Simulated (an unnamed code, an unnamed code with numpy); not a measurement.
# ZrO2: Seebeck coefficient, 300 K against p-type doping, fitted and tested on a withheld row

System: ZrO2, 2 Zr and 4 O in the cell, space group P4_2/nmc. Cell as run: a = 3.584, b = 3.584, c = 5.178 Å, angles 90.0, 90.0, 90.0°, 6 atoms. From the study “Carriers in ZrO2”.

Method: DFT PBEsol, scalar-relativistic, plane waves, PAW; PAW set soft_1 (unnamed code). Settings shared by all rows: cutoff 600 eV. Semilocal functionals usually give gaps that are too small, and light masses that are too light along with them. Spin–orbit coupling is left out, which can shift and split bands of the heavier elements.

Boltzmann transport in rigid bands with a constant relaxation time, without phonon drag. Mean of the diagonal.

The table, with one value held back:

```
p-type doping (cm⁻³)  Seebeck coefficient, 300 K (μV/K)
            1.000e17                              988.9
            1.000e18                              790.5
            3.000e18                              695.8
            1.000e19                              592.2
            3.000e19                                  ?
            1.000e20                              395.1
            3.000e20                              303.1
            1.000e21                              207.0
```

Fit the rows given and predict the Seebeck coefficient, 300 K at p-type doping = 3.000e19 cm⁻³.

**Law.** For a non-degenerate semiconductor the Seebeck coefficient moves by (k/e) ln 10 = 198 μV/K for each decade of carriers, a straight line in log10 n. Only rows with |S| over 200 μV/K (a picked bound, near the onset of degeneracy) and past any maximum of |S| are used. In symbols, S = c0 + c1 log10 n, with Seebeck coefficient, 300 K in μV/K.

**Fit.** Least squares on 7 rows: the means are 19.1363 for log10 n and 567.514 for the value; the sums about the means are Sxx = 12.325 and Sxy = -2416.83. So c1 = Sxy/Sxx = -196.091 and c0 = 567.514 − c1 × 19.1363 = 4319.97.

```
p-type doping (cm⁻³)  log10 n  computed     fit  computed − fit
            1.000e17       17     988.9  986.42            2.48
            1.000e18       18     790.5  790.33            0.17
            3.000e18   18.477     695.8  696.80           -1.00
            1.000e19       19     592.2  594.24           -2.04
            1.000e20       20     395.1  398.15           -3.05
            3.000e20   20.477     303.1  304.61           -1.51
            1.000e21       21     207.0  202.06            4.94
```

The slope is -196 μV/K a decade, 99 % of the non-degenerate 198.

**Prediction.** At p-type doping = 3.000e19 cm⁻³, log10 n = 19.477, so the law predicts 500.71 μV/K. The computed value is 497.8 μV/K, 2.91 below the prediction (0.6 % of it). The row lies between fitted rows, so this is an interpolation. The miss is about equal to the rms residual of the fit, 2.60.

Measured cost of this study's runs, whether or not they are used above (unnamed code, PBEsol, ZrO2, 6 atoms, k-mesh 6×6×4, cutoff 600 eV), all on 8 threads of Arm Neoverse V1, shared host:

| run | dense mesh | runs | wall time |
| --- | --- | --- | --- |
| SCF | – | 1 | 2.7 s |
| cell relaxation | – | 2 | 5.5 to 7 s each |
| SCF, dense-mesh levels and bands, from a saved state | 14×14×10 | 1 | 6.7 s |
| SCF and states at listed k-points, from a saved state | – | 2 | 1.7 to 5.8 s each |

Each time is that of one step. Some steps read the files of earlier runs, which need not all be listed here.

[Launcher and loader lines and one remark on files are left out of these logs.]

[Logs are printed without paths, hosts, clocks, repeated set-up lines and the standing remarks that a program may print on its own settings, such as how far it seeks lower states.]

[Hosts, paths, dates, database ids (printed as entryN), source tags and the programs' standing remarks are cut or masked in the printed files.]
